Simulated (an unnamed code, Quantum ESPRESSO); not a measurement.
# The work function of Rh(111), 5 layers, one monolayer of Cu on top sites, level by level, part 4 of 8

How much energy does it take to lift an electron out of Rh(111), 5 layers, one monolayer of Cu on top sites, and how far do the settings matter?

Quantum ESPRESSO 7.5; plane-wave DFT, PBE, GBRV ultrasoft pseudopotentials; geometry and cross-check by the unnamed code with PAW datasets.

So far. Step 6 (Self-consistent run: open boundaries by the effective …): The run needed 22 iterations to bring the estimated error under 1e-07 Ry; the largest force on any atom, held or free, is 0.14 eV/Å.

**7. Self-consistent run, with startingpot = atomic**

Level of this step: plane-wave DFT, vdW-DF-cx, GBRV ultrasoft pseudopotentials made under PBE (Quantum ESPRESSO 7.5). input_dft overrides the functional of the files.

Input file gbrv-vdw-df-cx.try.in:

```
&control
  prefix = 'gbrv-vdw-df-cx'
  outdir = './out'
  pseudo_dir = './pseudo'
  calculation = 'scf'
  tprnfor = .true.
/
&system
  ibrav = 0
  nat = 6
  ntyp = 2
  ecutwfc = 40
  ecutrho = 200
  input_dft = 'vdw-df-cx'
  occupations = 'smearing'
  smearing = 'mv'
  degauss = 0.02
  assume_isolated = 'esm'
  esm_bc = 'bc1'
/
&electrons
  conv_thr = 1e-07
  mixing_beta = 0.4
  electron_maxstep = 120
  mixing_mode = 'local-TF'
/
ATOMIC_SPECIES
  Rh  102.9055  rh_pbe_v1.4.uspp.F.UPF
  Cu  63.5460  cu_pbe_v1.2.uspp.F.UPF
CELL_PARAMETERS angstrom
  2.68700576847903 -0.00000000002887 0.00000000000000
  1.34350288426451 2.32701525560373 0.00000000000000
  0.00000000000000 0.00000000000000 27.77572409170000
ATOMIC_POSITIONS crystal
  Rh  0.666666666667 0.666666666667 -0.203193529414
  Rh  0.000000000000 0.000000000000 -0.124206172814
  Rh  0.333333333333 0.333333333333 -0.045218816214
  Rh  0.666666666667 0.666666666667 0.035115330321
  Rh  0.000000000000 0.000000000000 0.113697901234
  Cu  -0.000000000000 0.000000000000 0.203193529414
K_POINTS automatic
  12 12 1 0 0 0
```

The run is started by

```bash
$ OMP_NUM_THREADS=1 mpirun -n 4 pw.x -nk 4 -in gbrv-vdw-df-cx.try.in > gbrv-vdw-df-cx.try.out
```

Output:

```text
[banner, memory and clock lines left out]
Program PWSCF v.7.5 starts

          URL

     IMPORTANT: XC functional enforced from input :
     Exchange-correlation= VDW-DF-CX
                           (   1   4  27   0   1   0   0)
     Any further DFT definition will be discarded
     Please, verify this is what you really want

     Message from routine setup:
     using ibrav=0 with symmetry is DISCOURAGED, use correct ibrav instead

     G-vector sticks info

     bravais-lattice index     =            0
     lattice parameter (alat)  =       5.0777  a.u.
     unit-cell volume          =    1172.0060 (a.u.)^3
     number of atoms/cell      =            6
     number of atomic types    =            2
     number of electrons       =        94.00
     number of Kohn-Sham states=           56
     kinetic-energy cutoff     =      40.0000  Ry
     charge density cutoff     =     200.0000  Ry
     scf convergence threshold =      1.0E-07
     mixing beta               =       0.4000
     number of iterations used =            8  local-TF  mixing
     Exchange-correlation= VDW-DF-CX
                           (   1   4  27   0   1   0   0)

     Effective Screening Medium Method
     Boundary Conditions: Vacuum-Slab-Vacuum
     total charge in unit cell        =   0.0000
     grid points for fit at edges     =        4

     celldm(1)=   5.077705  celldm(2)=   0.000000  celldm(3)=   0.000000
     celldm(4)=   0.000000  celldm(5)=   0.000000  celldm(6)=   0.000000

     crystal axes: (cart. coord. in units of alat)
               a(1) = (   1.000000  -0.000000   0.000000 )
               a(2) = (   0.500000   0.866025   0.000000 )
               a(3) = (   0.000000   0.000000  10.337054 )

     reciprocal axes: (cart. coord. in units 2 pi/alat)
               b(1) = (  1.000000 -0.577350  0.000000 )
               b(2) = (  0.000000  1.154701 -0.000000 )
               b(3) = ( -0.000000  0.000000  0.096739 )

     PseudoPot. # 1 for Rh read from file:
     ./pseudo/rh_pbe_v1.4.uspp.F.UPF
     Pseudo is Ultrasoft + core correction, Zval = 15.0
     Generated by new atomic code, or converted to UPF format
     Using radial grid of  969 points,  7 beta functions with:
                l(1) =   0
                l(2) =   0
                l(3) =   1
                l(4) =   1
                l(5) =   2
                l(6) =   2
                l(7) =   2
     Q(r) pseudized with  8 coefficients,  rinner =    1.200   1.200   1.200
                                                       1.200   1.200

     PseudoPot. # 2 for Cu read from file:
     ./pseudo/cu_pbe_v1.2.uspp.F.UPF
     Pseudo is Ultrasoft + core correction, Zval = 19.0
     Generated by new atomic code, or converted to UPF format
     Using radial grid of  867 points,  6 beta functions with:
                l(1) =   0
                l(2) =   0
                l(3) =   1
[...]
iteration #  6     ecut=    40.00 Ry     beta= 0.40
     Davidson diagonalization with overlap
     c_bands:  1 eigenvalues not converged
     c_bands:  4 eigenvalues not converged
     ethr =  1.00E-02,  avg # of iterations = 32.2

     negative rho (up, down):  5.881E+00 0.000E+00

     total energy              =   -5294.51253702 Ry
     estimated scf accuracy    <   39662.78946203 Ry

     iteration #  7     ecut=    40.00 Ry     beta= 0.40
     Davidson diagonalization with overlap
     ethr =  1.00E-02,  avg # of iterations =  5.7

     negative rho (up, down):  1.028E+01 0.000E+00

     total energy              =   -5481.63145133 Ry
     estimated scf accuracy    <   39372.84116337 Ry

     iteration #  8     ecut=    40.00 Ry     beta= 0.40
     Davidson diagonalization with overlap
     c_bands:  3 eigenvalues not converged
     ethr =  1.00E-02,  avg # of iterations = 17.0

     negative rho (up, down):  1.461E+01 0.000E+00

     total energy              =   -7975.51592391 Ry
     estimated scf accuracy    <   37823.06264431 Ry

     iteration #  9     ecut=    40.00 Ry     beta= 0.40
     Davidson diagonalization with overlap
     ethr =  1.00E-02,  avg # of iterations =  3.4

     negative rho (up, down):  1.542E+01 0.000E+00

     total energy              =   -8137.69852877 Ry
     estimated scf accuracy    <   38041.91629026 Ry

     iteration # 10     ecut=    40.00 Ry     beta= 0.40
     Davidson diagonalization with overlap
     ethr =  1.00E-02,  avg # of iterations =  1.0

     negative rho (up, down):  1.868E+01 0.000E+00

     total energy              =   -8771.90705162 Ry
     estimated scf accuracy    <   37908.47205758 Ry

     iteration # 11     ecut=    40.00 Ry     beta= 0.40
     Davidson diagonalization with overlap
     c_bands:  4 eigenvalues not converged
     c_bands:  2 eigenvalues not converged
     c_bands:  1 eigenvalues not converged
     ethr =  1.00E-02,  avg # of iterations = 20.7

     negative rho (up, down):  1.050E+02 0.000E+00

     total energy              =  -32601.75124121 Ry
     estimated scf accuracy    <   38948.98264962 Ry

     iteration # 12     ecut=    40.00 Ry     beta= 0.40
     Davidson diagonalization with overlap
     c_bands:  2 eigenvalues not converged
     c_bands:  5 eigenvalues not converged
     c_bands:  2 eigenvalues not converged
     ethr =  1.00E-02,  avg # of iterations = 87.5

     negative rho (up, down):  6.542E+01 0.000E+00

     total energy              =  -12816.28996938 Ry
     estimated scf accuracy    <   38649.32916909 Ry

     iteration # 13     ecut=    40.00 Ry     beta= 0.40
     Davidson diagonalization with overlap
     c_bands:  2 eigenvalues not converged
     ethr =  1.00E-02,  avg # of iterations = 17.6

     negative rho (up, down):  1.348E+02 0.000E+00

     total energy              =   13180.02421735 Ry
     estimated scf accuracy    <   37017.19329395 Ry

     iteration # 14     ecut=    40.00 Ry     beta= 0.40
     Davidson diagonalization with overlap
     ethr =  1.00E-02,  avg # of iterations = 83.5

     negative rho (up, down):  1.501E+02 0.000E+00

     total energy              =  -27562.62725285 Ry
     estimated scf accuracy    <   28529.62969423 Ry

     iteration # 15     ecut=    40.00 Ry     beta= 0.40
     Davidson diagonalization with overlap
[MPI's abort notice left out]

"abort". This may have caused other processes in the application to be
terminated by signals sent by prterun (as reported here).
```

This try failed: “exit 1”.

The message is a late symptom: the SCF loop had diverged, with an estimated accuracy of 2.85e+04 Ry in its last cycle.

**8. SCF with pw.x**

gbrv-vdw-df-cx.pre.in, as its differences from the input of step 7:

```diff
@@ -1,3 +1,3 @@
 &control
-  prefix = 'gbrv-vdw-df-cx'
+  prefix = 'gbrv-vdw-df-cx.pre'
   outdir = './out'
@@ -17,7 +17,5 @@
   degauss = 0.02
-  assume_isolated = 'esm'
-  esm_bc = 'bc1'
 /
 &electrons
-  conv_thr = 1e-07
+  conv_thr = 1e-05
   mixing_beta = 0.4
```

The run is started by

```bash
$ OMP_NUM_THREADS=1 mpirun -n 4 pw.x -nk 4 -in gbrv-vdw-df-cx.pre.in > gbrv-vdw-df-cx.pre.out
```

Output:

```text
[banner, memory and clock lines left out]
Program PWSCF v.7.5 starts
[citation notice left out]

[...]
Message from routine setup:
[...]
bravais-lattice index     =            0
     lattice parameter (alat)  =       5.0777  a.u.
     unit-cell volume          =    1172.0060 (a.u.)^3
     number of atoms/cell      =            6
     number of atomic types    =            2
     number of electrons       =        94.00
     number of Kohn-Sham states=           56
     kinetic-energy cutoff     =      40.0000  Ry
     charge density cutoff     =     200.0000  Ry
     scf convergence threshold =      1.0E-05
     mixing beta               =       0.4000
     number of iterations used =            8  local-TF  mixing
     Exchange-correlation= VDW-DF-CX
                           (   1   4  27   0   1   0   0)

[...]
PseudoPot. # 1 for Rh read from file:
     ./pseudo/rh_pbe_v1.4.uspp.F.UPF
     Pseudo is Ultrasoft + core correction, Zval = 15.0
     Generated by new atomic code, or converted to UPF format
     Using radial grid of  969 points,  7 beta functions with:
                l(1) =   0
                l(2) =   0
                l(3) =   1
                l(4) =   1
                l(5) =   2
                l(6) =   2
                l(7) =   2
     Q(r) pseudized with  8 coefficients,  rinner =    1.200   1.200   1.200
                                                       1.200   1.200

     PseudoPot. # 2 for Cu read from file:
     ./pseudo/cu_pbe_v1.2.uspp.F.UPF
     Pseudo is Ultrasoft + core correction, Zval = 19.0
     Generated by new atomic code, or converted to UPF format
     Using radial grid of  867 points,  6 beta functions with:
                l(1) =   0
                l(2) =   0
                l(3) =   1
                l(4) =   1
                l(5) =   2
                l(6) =   2
     Q(r) pseudized with  8 coefficients,  rinner =    1.150   1.150   1.150
                                                       1.150   1.150

     atomic species   valence    mass     pseudopotential
     Rh               15.00   102.90550     Rh( 1.00)
     Cu               19.00    63.54600     Cu( 1.00)

      6 Sym. Ops. (no inversion) found

[...]
number of k points=    19  Marzari-Vanderbilt smearing, width (Ry)=  0.0200
[...]
Dense  grid:    56109 G-vectors     FFT dimensions: (  24,  24, 240)

     Smooth grid:    39961 G-vectors     FFT dimensions: (  24,  24, 216)

     Initial potential from superposition of free atoms

     starting charge      90.4995, renormalised to      94.0000

     negative rho (up, down):  2.974E-01 0.000E+00

     %%%%%%%%%%%%%%%%%%%%%%%%%%%%%%%%%%%%%%%%%%%%%%%%%%%%%%%%%%%%%%%%%%%%%%%%
     %                                                                      %
     % You are using vdW-DF, which was implemented by the Thonhauser group. %
     % possible and the two reviews that describe the various versions:     %
     %                                                                      %
     %                                                                      %
     % If you are calculating stress with vdW-DF, please also cite:         %
     %                                                                      %
     %                                                                      %
     %%%%%%%%%%%%%%%%%%%%%%%%%%%%%%%%%%%%%%%%%%%%%%%%%%%%%%%%%%%%%%%%%%%%%%%%

     %%%%%%%%%%%%%%%%%%%%%%%%%%%%%%%%%%%%%%%%%%%%%%%%%%%%%%%%%%%%%%%%%%%%%%%%
     %                                                                      %
     %  vdW-DF NEWS:                                                        %
     %                                                                      %
     %  * vdW-DF3 is now available. DOI: 10.1021/acs.jctc.0c00471           %
     %    use with input_dft = 'vdW-DF3-opt1' or 'vdW-DF3-opt2'             %
     %                                                                      %
     %  * Unscreened and range-separated hybrid vdW-DF-cx functionals       %
     %    DOI: 10.1063/1.4986522 and 10.1088/1361-648X/ac2ad2               %
     %    use with input_dft = 'vdW-DF-cx0'    and 'vdW-DF-ahcx'            %
     %  * Unscreened and range-separated hybrid vdW-DF2-b86r functionals    %
     %    DOI: 10.1063/1.4986522 and DOI: 10.1103/PhysRevX.12.041003        %
     %    use with input_dft = 'vdW-DF2-br0' and 'vdW-DF2-ahbr'             %
     %                                                                      %
     %%%%%%%%%%%%%%%%%%%%%%%%%%%%%%%%%%%%%%%%%%%%%%%%%%%%%%%%%%%%%%%%%%%%%%%%

     Starting wfcs are   73 randomized atomic wfcs

     Self-consistent Calculation

     iteration #  1     ecut=    40.00 Ry     beta= 0.40
     Davidson diagonalization with overlap
     ethr =  1.00E-02,  avg # of iterations =  9.5

     negative rho (up, down):  6.212E-01 0.000E+00

     total energy              =   -1235.35349012 Ry
     estimated scf accuracy    <    3065.16486649 Ry

     iteration #  2     ecut=    40.00 Ry     beta= 0.40
[...]
negative rho (up, down):  8.108E-01 0.000E+00

[...]
total energy              =   -1257.90039240 Ry
     estimated scf accuracy    <     332.26892769 Ry

     iteration #  3     ecut=    40.00 Ry     beta= 0.40
[...]
negative rho (up, down):  7.643E-01 0.000E+00

[...]
total energy              =   -1259.73052688 Ry
     estimated scf accuracy    <      29.93733198 Ry

     iteration #  4     ecut=    40.00 Ry     beta= 0.40
[...]
negative rho (up, down):  6.441E-01 0.000E+00

[...]
total energy              =   -1259.88673163 Ry
     estimated scf accuracy    <       3.28068149 Ry

     iteration #  5     ecut=    40.00 Ry     beta= 0.40
[...]
negative rho (up, down):  5.391E-01 0.000E+00

[...]
total energy              =   -1259.91201015 Ry
     estimated scf accuracy    <       2.91198018 Ry

     iteration #  6     ecut=    40.00 Ry     beta= 0.40
[...]
negative rho (up, down):  4.814E-01 0.000E+00

[...]
total energy              =   -1259.84470052 Ry
     estimated scf accuracy    <       3.26332717 Ry

[...]
iteration # 25     ecut=    40.00 Ry     beta= 0.40
[...]
negative rho (up, down):  3.056E-01 0.000E+00

[...]
total energy              =   -1258.97525580 Ry
     estimated scf accuracy    <       0.00017732 Ry

     iteration # 26     ecut=    40.00 Ry     beta= 0.40
[...]
negative rho (up, down):  3.025E-01 0.000E+00

[...]
total energy              =   -1258.97540376 Ry
     estimated scf accuracy    <       0.00010186 Ry

     iteration # 27     ecut=    40.00 Ry     beta= 0.40
[...]
negative rho (up, down):  3.020E-01 0.000E+00

[...]
total energy              =   -1258.97544284 Ry
     estimated scf accuracy    <       0.00002524 Ry

     iteration # 28     ecut=    40.00 Ry     beta= 0.40
[...]
negative rho (up, down):  3.015E-01 0.000E+00

[...]
End of self-consistent calculation

          k = 0.0000 0.0000 0.0000 (  4977 PWs)   bands (ev):

  -105.0732 -62.5340 -62.4691 -62.4691 -40.1771 -39.9837 -39.6993 -39.6120
   -39.6120 -39.5920 -39.5920 -39.5171 -39.5171 -39.3863 -39.2699 -39.2699
   -39.2612 -39.1939 -39.1939  -0.8796  -0.1531   0.5674   0.7521   1.0859
     1.4895   3.3243   3.5560   3.7326   3.7326   3.7680   3.8774   3.8774
     3.9326   3.9326   4.2547   4.2547   4.3571   4.3571   4.5312   4.5887
     4.5887   5.1083   5.1083   5.6056   5.7858   5.7858   5.8870   5.8870
     6.3340   6.3340   6.7939   6.9184   6.9184   7.2639   7.2639   7.5910

          k = 0.0000 0.0962 0.0000 (  4925 PWs)   bands (ev):

  -105.0728 -62.5337 -62.4722 -62.4699 -40.1643 -39.9791 -39.7155 -39.6480
   -39.6226 -39.6179 -39.6016 -39.5558 -39.5249 -39.3833 -39.3067 -39.2788
   -39.2588 -39.2305 -39.2029  -0.6365   0.0770   0.7874   0.9596   1.3053
     1.6736   3.2601   3.3851   3.5800   3.6445   3.8408   3.9009   3.9068
     4.0044   4.1135   4.1938   4.2404   4.4065   4.4076   4.5263   4.5489
     4.6558   4.9398   5.0922   5.1535   5.5896   5.6052   5.9328   5.9478
     6.1876   6.3445   6.4331   6.9074   6.9253   7.2788   7.9126   8.8401

[...]
the Fermi energy is     6.7941 ev

!    total energy              =   -1258.97545171 Ry
     estimated scf accuracy    <       0.00000982 Ry
     smearing contrib. (-TS)   =      -0.00049729 Ry
     internal energy E=F+TS    =   -1258.97495442 Ry

     The total energy is F=E-TS. E is the sum of the following terms:
     one-electron contribution =  -11697.80781381 Ry
     hartree contribution      =    5882.31794749 Ry
     xc contribution           =    -187.46580774 Ry
     ewald contribution        =    4743.98071964 Ry

     convergence has been achieved in  28 iterations

     negative rho (up, down):  3.015E-01 0.000E+00

     Forces acting on atoms (cartesian axes, Ry/au):

     atom    1 type  1   force =     0.00000000    0.00000000    0.01595198
     atom    2 type  1   force =     0.00000000    0.00000000   -0.00393931
     atom    3 type  1   force =     0.00000000    0.00000000    0.00422509
     atom    4 type  1   force =     0.00000000    0.00000000    0.00202706
     atom    5 type  1   force =    -0.00000000   -0.00000000   -0.00351228
     atom    6 type  2   force =     0.00000000    0.00000000   -0.01475253

     Total force =     0.022846     Total SCF correction =     0.021627
     SCF correction compared to forces is large: reduce conv_thr to get better values

[...]
```

Read from the output:

* free energy: -17129.2336 eV
* Fermi energy: 6.794 eV

(Part 4 of 8 ends here.)

[Logs are printed without paths, hosts, clocks, repeated set-up lines and the standing remarks that a program may print on its own settings, such as how far it seeks lower states.]

[Hosts, paths, dates, database ids (printed as entryN), source tags and the programs' standing remarks are cut or masked in the printed files.]

[Maps of the electrostatic potential energy from the unnamed code leave out the sawtooth potential of an applied field or a dipole correction, so their vacuum need not be flat; planar profiles and work functions include it.]
